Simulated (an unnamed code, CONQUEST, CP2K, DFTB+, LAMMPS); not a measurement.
**Running free surface of aqueous Sr2+ and acetate, 4.6 mol of salt per kg of water at 360 K (102 atoms) with DFTB+**

How do the settings of DFTB+ change the result for free surface of aqueous Sr2+ and acetate, 4.6 mol of salt per kg of water at 360 K (102 atoms)? A plane-wave run serves as the yardstick.

Main program and level: DFTB+ 25.1; the method is named at each step.

## Step 1: The structure

The cell holds 102 atoms: 8 C, 32 O, 60 H and 2 Sr. Its edges and angles: a = 10.022 Å, b = 10.022 Å, c = 21.418 Å, α = 90.0°, β = 90.0°, γ = 90.0°. 24 H2O, 2 Sr2+, 4 acetate placed at random, at 1.48 g/cm³, as a film with 12 Å of vacuum; overlaps pushed apart, then 10 ps at 400 K with divalent ions of Li, Roberts, Chakravorty and Merz (J. Chem. Theory Comput. 9, 2733 (2013)); MMFF94 bonds, angles, torsions, charges and radii (Halgren, J. Comput. Chem. 17, 490 (1996)) in harmonic and 12-6 forms; SPC/E water (Berendsen, Grigera and Straatsma, J. Phys. Chem. 91, 6269 (1987)). Snapshot after 20 ps at 360 K and fixed volume. Vacuum lies along c.

The yardstick, on the same geometry:

| Item | Value |
| --- | --- |
| method | Kohn-Sham DFT, PBE, PAW, plane waves (unnamed code); cutoff 420 eV, Γ point, fermi-dirac smearing of 0.05 eV; PAW set soft_2 |
| r.m.s. force component | 0.7266 eV/Å |
| longest force | 2.928 eV/Å |
| gap (highest filled to lowest empty level) | 4.336 eV |
| SCF cycles | 9 |
| time | 13 s on 4 threads of Intel Xeon 6975P-C (Granite Rapids), shared host |
| CPU time | 48 s |

## Step 2: GFN1-xTB

Method: GFN1-xTB tight binding, diagonalisation.

Contents of dftb_in.hsd:

```
Geometry = GenFormat {
  <<< geo.gen
}
Driver = {}
Hamiltonian = xTB {
  Method = "GFN1-xTB"
  SccTolerance = 1e-06
  MaxSccIterations = 300
  Mixer = Broyden { MixingParameter = 0.2 }
  Filling = Fermi { Temperature [K] = 580 }
  KPointsAndWeights = { 0.0 0.0 0.0 1.0 }
}
Analysis {
  PrintForces = Yes
  MullikenAnalysis = Yes
}
ParserOptions { ParserVersion = 14 }
```

Contents of geo.gen:

```
102 F
C O H Sr
1 1 0.73100 0.64711 0.32544
2 1 0.77280 0.58335 0.38700
3 2 0.76293 0.45858 0.39281
4 2 0.83439 0.66163 0.42332
5 3 0.75384 0.75937 0.33280
6 3 0.62348 0.61930 0.31835
7 3 0.80025 0.61394 0.28849
8 1 0.88108 0.89516 0.62844
9 1 0.93585 0.93841 0.56554
10 2 0.91264 0.05455 0.54824
11 2 0.01054 0.85534 0.53901
12 3 0.93057 0.79311 0.63816
13 3 0.76938 0.89832 0.62822
14 3 0.92632 0.96415 0.65907
15 1 0.32424 0.11861 0.32358
16 1 0.40926 0.05183 0.37267
17 2 0.35862 0.95740 0.40068
18 2 0.51083 0.11385 0.39200
19 3 0.37392 0.19899 0.29604
20 3 0.24374 0.17096 0.34752
21 3 0.27909 0.04739 0.29254
22 1 0.83048 0.56777 0.67606
23 1 0.91201 0.50659 0.62197
24 2 0.01778 0.44560 0.63575
25 2 0.88923 0.54783 0.56675
26 3 0.77388 0.64880 0.65494
27 3 0.90118 0.59424 0.71890
28 3 0.76186 0.49630 0.69315
29 2 0.12165 0.85106 0.40223
30 3 0.05751 0.92539 0.39393
31 3 0.21457 0.88730 0.40362
32 2 0.53302 0.35435 0.70268
33 3 0.61275 0.29701 0.69445
34 3 0.54700 0.40579 0.74215
35 2 0.33069 0.18880 0.48855
36 3 0.23680 0.16003 0.48029
37 3 0.34487 0.28045 0.47132
38 2 0.94810 0.02789 0.35764
39 3 0.86693 0.08552 0.35453
40 3 0.96939 0.98992 0.31563
41 2 0.96810 0.29736 0.73390
42 3 0.03576 0.22938 0.74679
43 3 0.00216 0.34814 0.69701
44 2 0.56733 0.74353 0.53776
45 3 0.66706 0.74271 0.53628
46 3 0.53436 0.65518 0.55302
47 2 0.51773 0.02612 0.61407
48 3 0.59058 0.07638 0.63562
49 3 0.44100 0.01394 0.64337
50 2 0.74797 0.18406 0.36584
51 3 0.65477 0.15473 0.37530
52 3 0.75131 0.28370 0.36390
53 2 0.73866 0.41011 0.50323
54 3 0.75306 0.43611 0.45866
55 3 0.79917 0.46360 0.53064
56 2 0.28288 0.57004 0.41718
[... 46 atom lines left out ...]
0.0 0.0 0.0
10.02244 0.00000 0.00000
0.00000 10.02244 0.00000
0.00000 0.00000 21.41834
```

Launch:

```console
$ OMP_NUM_THREADS=1 dftb+ > output.txt
```

Log:

```text
Reading input file 'dftb_in.hsd'
Parser version: 14
--------------------------------------------------------------------------------
Processed input in HSD format written to 'dftb_pin.hsd'
Starting initialization...
--------------------------------------------------------------------------------
WARNING!
-> Dipole printed for extended system : value printed is not well defined
Mode:                        Static calculation
Self consistent charges:     Yes
SCC-tolerance:                 0.100000E-05
Max. scc iterations:                    300
Shell resolved Hubbard:      Yes
Spin polarisation:           No
Nr. of up electrons:           144.000000
Nr. of down electrons:         144.000000
Periodic boundaries:         Yes
Electronic solver:           Relatively robust
Mixer:                       Broyden mixer
Mixing parameter:                  0.200000
Nr. of chrg. vec. in memory:            300
Max. SCC-cycles:                        300
tblite library version:      0.3.0
-> parametrization:          GFN1-xTB
-> repulsion:                Yes
-> dispersion:               Yes
-> halogen bonding:          Yes
-> electrostatics:           Yes
   -> isotropic:             Yes
   -> anisotropic:           No
   -> third-order:           Yes
Electronic temperature:              0.183675E-02 H      0.499806E-01 eV
Initial charges:             Set automatically (system chrg:   0.000E+00)
Included shells:             C:  s, p
                             O:  s, p
                             H:  s, s2
                            Sr:  s, p, d
K-points and weights:           1:  0.000000  0.000000  0.000000     1.000000
K-points in absolute space:     1:  0.000000  0.000000  0.000000
Extra options:
                             Mulliken analysis
                             Force calculation
Force type                   original
--------------------------------------------------------------------------------
***  Geometry step: 0
 iSCC Total electronic   Diff electronic      SCC error
    1   -0.19910990E+03    0.00000000E+00    0.20054059E+01
    2   -0.20096231E+03   -0.19910990E+03    0.15618504E+01
    3   -0.20056020E+03   -0.18524110E+01    0.13834166E+01
    4   -0.20122869E+03    0.40211069E+00    0.26753707E+01
    5   -0.20181507E+03   -0.66849043E+00    0.72752091E+00
    6   -0.20226339E+03   -0.58638583E+00    0.33545786E+00
    7   -0.20234363E+03   -0.44831992E+00    0.14700049E+00
    8   -0.20234554E+03   -0.80241713E-01    0.94415529E-01
    9   -0.20235841E+03   -0.19063548E-02    0.42501658E-01
   10   -0.20235911E+03   -0.12867003E-01    0.32368938E-01
   11   -0.20236057E+03   -0.70181812E-03    0.16790514E-01
   12   -0.20236083E+03   -0.14632654E-02    0.92361148E-02
   13   -0.20236092E+03   -0.26201970E-03    0.60420609E-02
   14   -0.20236096E+03   -0.83928540E-04    0.22669612E-02
   15   -0.20236097E+03   -0.42746844E-04    0.59658770E-03
   16   -0.20236097E+03   -0.66192159E-05    0.83595011E-04
   17   -0.20236097E+03   -0.34460899E-06    0.79189144E-04
   18   -0.20236097E+03    0.26807925E-08    0.36096084E-04
   19   -0.20236097E+03   -0.59584124E-08    0.17546035E-04
>> Charges saved for restart in charges.bin
   20   -0.20236097E+03   -0.68544637E-09    0.50553054E-05
   21   -0.20236097E+03   -0.34611958E-09    0.29081061E-05
   22   -0.20236097E+03   -0.17223556E-10    0.11480311E-05
>> Charges saved for restart in charges.bin
   23   -0.20236097E+03   -0.47748472E-11    0.39340927E-06
Total Energy:                     -201.3889655486 H        -5480.0726 eV
Extrapolated to 0K:               -201.3889655486 H        -5480.0726 eV
Total Mermin free energy:         -201.3889655486 H        -5480.0726 eV
Force related energy:             -201.3889655486 H        -5480.0726 eV
Volume:                              0.145188E+05 au^3   0.215146E+04 A^3
Pressure:                           -0.582810E-04 au    -0.171468E+10 Pa
```

detailed.out:

```text
Fermi distribution function
Calculation with static geometry
********************************************************************************
 iSCC Total electronic   Diff electronic      SCC error
   23   -0.20236097E+03   -0.47748472E-11    0.39340927E-06
********************************************************************************
 Total charge:    -0.00000000
 Atomic gross charges (e)
 Atom           Charge
    1      -0.12495562
    2       0.59645576
    3      -0.62057840
    4      -0.57510475
    5       0.03731500
    6       0.04868014
    7       0.04661462
    8      -0.17048482
    9       0.59701275
   10      -0.63934243
   11      -0.56913311
   12       0.05798529
[...]
98      -0.61999484
   99       0.37154123
  100       0.35616657
  101       0.86927625
  102       0.95431477
Fermi level:                        -0.3400103265 H           -9.2522 eV
Band energy:                      -168.3094349617 H        -4579.9327 eV
TS:                                  0.0000000000 H            0.0000 eV
Band free energy (E-TS):          -168.3094349617 H        -4579.9327 eV
Extrapolated E(0K):               -168.3094349617 H        -4579.9327 eV
Input / Output electrons (q):    288.0000000000    288.0000000000
Energy H0:                        -203.8967612568 H        -5548.3132 eV
Energy SCC:                          1.5357928103 H           41.7910 eV
Total Electronic energy:          -202.3609684465 H        -5506.5221 eV
Repulsive energy:                    1.0717948872 H           29.1650 eV
Halogen correction energy:           0.0000000000 H            0.0000 eV
Total energy:                     -201.3889655486 H        -5480.0726 eV
Extrapolated to 0:                -201.3889655486 H        -5480.0726 eV
Total Mermin free energy:         -201.3889655486 H        -5480.0726 eV
Force related energy:             -201.3889655486 H        -5480.0726 eV
Non-constrained calculation
SCC converged
Total Forces
    1     -0.004502064747      0.025261478861      0.009747291650
    2      0.033744962081      0.005546004850     -0.008493303157
    3     -0.010450203390      0.021659153314     -0.022151339141
    4     -0.010191695385     -0.027535583219      0.005927885949
    5     -0.018609486598     -0.031100786794     -0.011009552918
    6      0.021261364739      0.011873667249     -0.006670332879
    7     -0.012734941167     -0.002535137604      0.005171756672
    8      0.001667102642     -0.037519993046     -0.012229627981
    9      0.010054613093     -0.028677176482      0.001905744637
   10     -0.004217394224      0.006562417241     -0.012138802983
   11     -0.001968005828      0.006354646818     -0.008078631223
[...]
98     -0.007449793228     -0.004192906122      0.010926675204
   99      0.022703633525     -0.015946404204      0.009655518420
  100     -0.004334175807      0.021256930610     -0.028109535745
  101      0.009396898921     -0.008606197770      0.005703195917
  102      0.007296023159     -0.006577105115      0.000140011774
Total stress tensor
     -0.000072840969      0.000002494775     -0.000002233862
      0.000002494775     -0.000066010996      0.000001995723
     -0.000002233862      0.000001995723     -0.000035990932
Total lattice derivs
      0.055838360287     -0.001912441905      0.001712431578
     -0.001912441905      0.050602646265     -0.001529879269
      0.000801310594     -0.000715887561      0.012910340496
Maximal derivative component:        0.420109E-01 au
Volume:                              0.145188E+05 au^3
Pressure:                           -0.582810E-04 au    -0.171468E+10 Pa
Warning: dipole moment is not defined absolutely!
Dipole moment:   -5.76150863   15.93866127   -0.71709618 au
Dipole moment:  -14.64429540   40.51203928   -1.82267683 Debye
```

Banners, paths, timers and routine set-up lines are dropped from the logs unmarked, and long logs keep their key lines alone; longer cuts are marked.

Against the reference:

```yaml
r_m_s_force_component: 0.7863 eV/Å
r_m_s_difference_of_force_components: 410.9 meV/Å
longest_difference_of_force_vectors: 2420 meV/Å
force_difference_over_r_m_s_force: 56.55 %
slope_of_forces_against_the_reference_s: 0.9257
correlation_of_force_components: 0.8554
spacing_of_highest_filled_and_lowest_empty_level: 5.056 eV
gap_difference: 0.7203 eV
```

Length of the force difference by element (eV/Å):

```csv
element,atoms,mean,most
C,8,1.2,2.4
H,60,0.43,1.1
O,32,0.74,1.5
Sr,2,0.71,0.92
```

Levels nearest the highest filled one (eV from it): -0.89, -0.83, -0.81, -0.73, -0.65, -0.55, -0.51, -0.34, -0.19, -0.17, -0.02, 0.00, 5.06, 5.20, 5.60, 5.62, 5.85, 6.22, 7.03, 7.12, 7.57, 7.60, 8.02, 8.10.

Local excerpt of 12 atoms (numbers count through the whole input) about Sr102, one of the 2 Sr atoms; x, y, z are measured from there.

| atom | x | y | z | distance (Å) | bonds | Mulliken charge (e) | Fx | Fy | Fz (eV/Å) |
| --- | --- | --- | --- | --- | --- | --- | --- | --- | --- |
| Sr102 | 0.00 | 0.00 | 0.00 | 0.00 | 7 | 0.95 | 0.38 | -0.34 | 0.01 |
| O11 | -0.37 | 2.03 | 1.23 | 2.40 | 2 | -0.57 | -0.10 | 0.33 | -0.42 |
| O4 | -2.14 | 0.09 | -1.25 | 2.48 | 2 | -0.58 | -0.52 | -1.42 | 0.30 |
| O25 | -1.59 | -1.05 | 1.82 | 2.63 | 2 | -0.57 | 0.38 | 0.03 | 1.81 |
| O68 | -0.42 | -2.47 | -0.93 | 2.68 | 3 | -0.68 | -0.34 | -0.31 | 0.18 |
| O65 | 1.53 | -1.55 | 1.57 | 2.68 | 3 | -0.66 | 0.99 | -0.31 | 0.39 |
| O29 | 0.74 | 1.99 | -1.70 | 2.72 | 3 | -0.70 | -0.47 | 0.34 | -0.06 |
| O56 | 2.36 | -0.83 | -1.38 | 2.86 | 3 | -0.64 | 0.47 | 0.03 | -1.27 |
| H79 | -2.62 | 1.52 | -0.77 | 3.12 | 1 | 0.38 | -0.28 | 1.04 | -0.20 |
| H69 | -1.40 | -2.55 | -1.15 | 3.13 | 1 | 0.36 | 1.50 | -0.10 | 0.29 |
| H67 | 0.93 | -2.01 | 2.23 | 3.14 | 1 | 0.37 | 0.76 | 0.69 | -0.65 |
| H99 | 1.38 | 2.65 | 1.01 | 3.15 | 1 | 0.37 | 1.17 | -0.82 | 0.50 |

Forces lie 57 % from the reference's.

## Step 3: GFN2-xTB

Method: GFN2-xTB tight binding, diagonalisation.

dftb_in.hsd: that of step 2 with these lines changed.

```diff
@@ -5,3 +5,3 @@
 Hamiltonian = xTB {
-  Method = "GFN1-xTB"
+  Method = "GFN2-xTB"
   SccTolerance = 1e-06
```

geo.gen is that of step 2.

Launch:

```console
$ OMP_NUM_THREADS=1 dftb+ > output.txt
```

Log:

```text
Reading input file 'dftb_in.hsd'
Parser version: 14
--------------------------------------------------------------------------------
Processed input in HSD format written to 'dftb_pin.hsd'
Starting initialization...
--------------------------------------------------------------------------------
WARNING!
-> Dipole printed for extended system : value printed is not well defined
[... lines left out ...]
--------------------------------------------------------------------------------
***  Geometry step: 0
 iSCC Total electronic   Diff electronic      SCC error
    1   -0.17803066E+03    0.00000000E+00    0.19449213E+01
    2   -0.17908447E+03   -0.17803066E+03    0.15020574E+01
    3   -0.17953741E+03   -0.10538083E+01    0.60240722E+00
[...]
>> Charges saved for restart in charges.bin
[...]
29   -0.18004376E+03    0.86369312E-08    0.19203397E-05
>> Charges saved for restart in charges.bin
   30   -0.18004376E+03    0.97592761E-07    0.71869939E-06
Total Energy:                     -179.1634477619 H        -4875.2855 eV
Extrapolated to 0K:               -179.1634477619 H        -4875.2855 eV
Total Mermin free energy:         -179.1634477619 H        -4875.2855 eV
Force related energy:             -179.1634477619 H        -4875.2855 eV
Volume:                              0.145188E+05 au^3   0.215146E+04 A^3
Pressure:                           -0.566895E-04 au    -0.166786E+10 Pa
```

detailed.out:

```text
Fermi distribution function
Calculation with static geometry
********************************************************************************
 iSCC Total electronic   Diff electronic      SCC error
   30   -0.18004376E+03    0.97592761E-07    0.71869939E-06
********************************************************************************
 Total charge:    -0.00000000
 Atomic gross charges (e)
[... lines left out ...]
Fermi level:                        -0.3110517524 H           -8.4641 eV
[... lines left out ...]
Band free energy (E-TS):          -150.4505863594 H        -4093.9688 eV
[... lines left out ...]
Total energy:                     -179.1634477619 H        -4875.2855 eV
[... lines left out ...]
Total Mermin free energy:         -179.1634477619 H        -4875.2855 eV
[... lines left out ...]
SCC converged
Total Forces
[... lines left out ...]
    2      0.034476658536      0.015181367764     -0.009537183400
[...]
101     -0.003794901941      0.011178623390     -0.001594605440
  102      0.010226121067     -0.005430077532      0.003895058793
Total stress tensor
     -0.000069869796      0.000003238540     -0.000003651059
      0.000003238540     -0.000055212417      0.000005699765
     -0.000003651059      0.000005699765     -0.000044986143
Total lattice derivs
      0.053560721623     -0.002482596641      0.002798825182
     -0.002482596641      0.042324681815     -0.004369320374
      0.001309674674     -0.002044567940      0.016137021020
Maximal derivative component:        0.428177E-01 au
Volume:                              0.145188E+05 au^3
Pressure:                           -0.566895E-04 au    -0.166786E+10 Pa
Warning: dipole moment is not defined absolutely!
Dipole moment:   -6.19408619   12.01630300   -0.76179626 au
Dipole moment:  -15.74379798   30.54239821   -1.93629310 Debye
```

Against the reference:

```
r.m.s. force component                           : 0.7812 eV/Å
r.m.s. difference of force components            : 427 meV/Å
longest difference of force vectors              : 2499 meV/Å
force difference over r.m.s. force               : 58.76 %
slope of forces against the reference's          : 0.9053
correlation of force components                  : 0.8421
gap (highest filled to lowest empty level) : 3.567 eV
gap difference                                   : -0.7683 eV
```

Against the first run (57 %), the force difference from the reference is 59 %.

## Step 4: The ladder

Differences are against the plane-wave reference, forces as r.m.s. over components; share is that over the reference's r.m.s. force, slope the least-squares factor from reference forces to these. Total energies of different programs have different zeros and aren't compared.

```
           run  Δ force, r.m.s. (meV/Å)  share (%)  slope  Δ gap (eV)  cores  CPU time  memory (GiB)
     reference                        -          -      -           -      4      48 s           2.1
DFTB+ GFN1-xTB                      411       56.6  0.926       0.720      1         -             -
DFTB+ GFN2-xTB                      427       58.8  0.905      -0.768      1         -             -
```

CPU time is summed over cores on a shared host, where runs went side by side, so it is rough. Memory under MPI is the largest rank's times the ranks.

Mean charges by element (e), by run and scheme:

```csv
run,scheme,C,O,H,Sr
reference,Löwdin,+0.04,-0.67,+0.35,+1.76
DFTB+ GFN1-xTB,Mulliken,+0.22,-0.67,+0.30,+0.91
DFTB+ GFN2-xTB,Mulliken,+0.11,-0.58,+0.27,+0.63
```

The reference's Löwdin charges lack the electrons that the projection spills, 0.035 e an atom on average.

## Step 5: Outcome

```yaml
nearest_in_forces: DFTB+ GFN1-xTB, 57 %
```

What this shows: Tight binding differs by 57 % (DFTB+ GFN1-xTB) to 59 % (DFTB+ GFN2-xTB); it is another model, with fitted parameters of its own, and the xTB methods hold dispersion. Of the electronic-structure runs, DFTB+ GFN1-xTB comes nearest, at 57 %. Charges hang on model, scheme and program or settings: among these rows the mean for Sr runs from +0.63 to +1.76 e. Periodic xTB results under one method name differ between programs and library versions (DFTB+ here holds tblite 0.3). The network of contacts between molecules at the start is that of the classical potential that made the cell, and needn't be the one that DFT or experiment would give. The concentration wasn't checked against solubility and may exceed it. The reference's PBE has no dispersion term, which matters for the binding between molecules or layers. The electronic-structure runs sample only Γ, in a cell whose shortest periodic width is 10 Å.

[Also dropped from logs without a mark: logging warnings of Python, and SIESTA's first energy breakdown and zero terms.]

[Logs are printed without paths, hosts, clocks, repeated set-up lines and the standing remarks that a program may print on its own settings, such as how far it seeks lower states.]

[Hosts, paths, dates, database ids (printed as entryN), source tags and the programs' standing remarks are cut or masked in the printed files.]

[The MMFF94 radii named for the starting cell were scaled by 0.96; in molecules described by MMFF94, hydrogen bound to N, O or S took a small fixed 12-6 site in their place.]
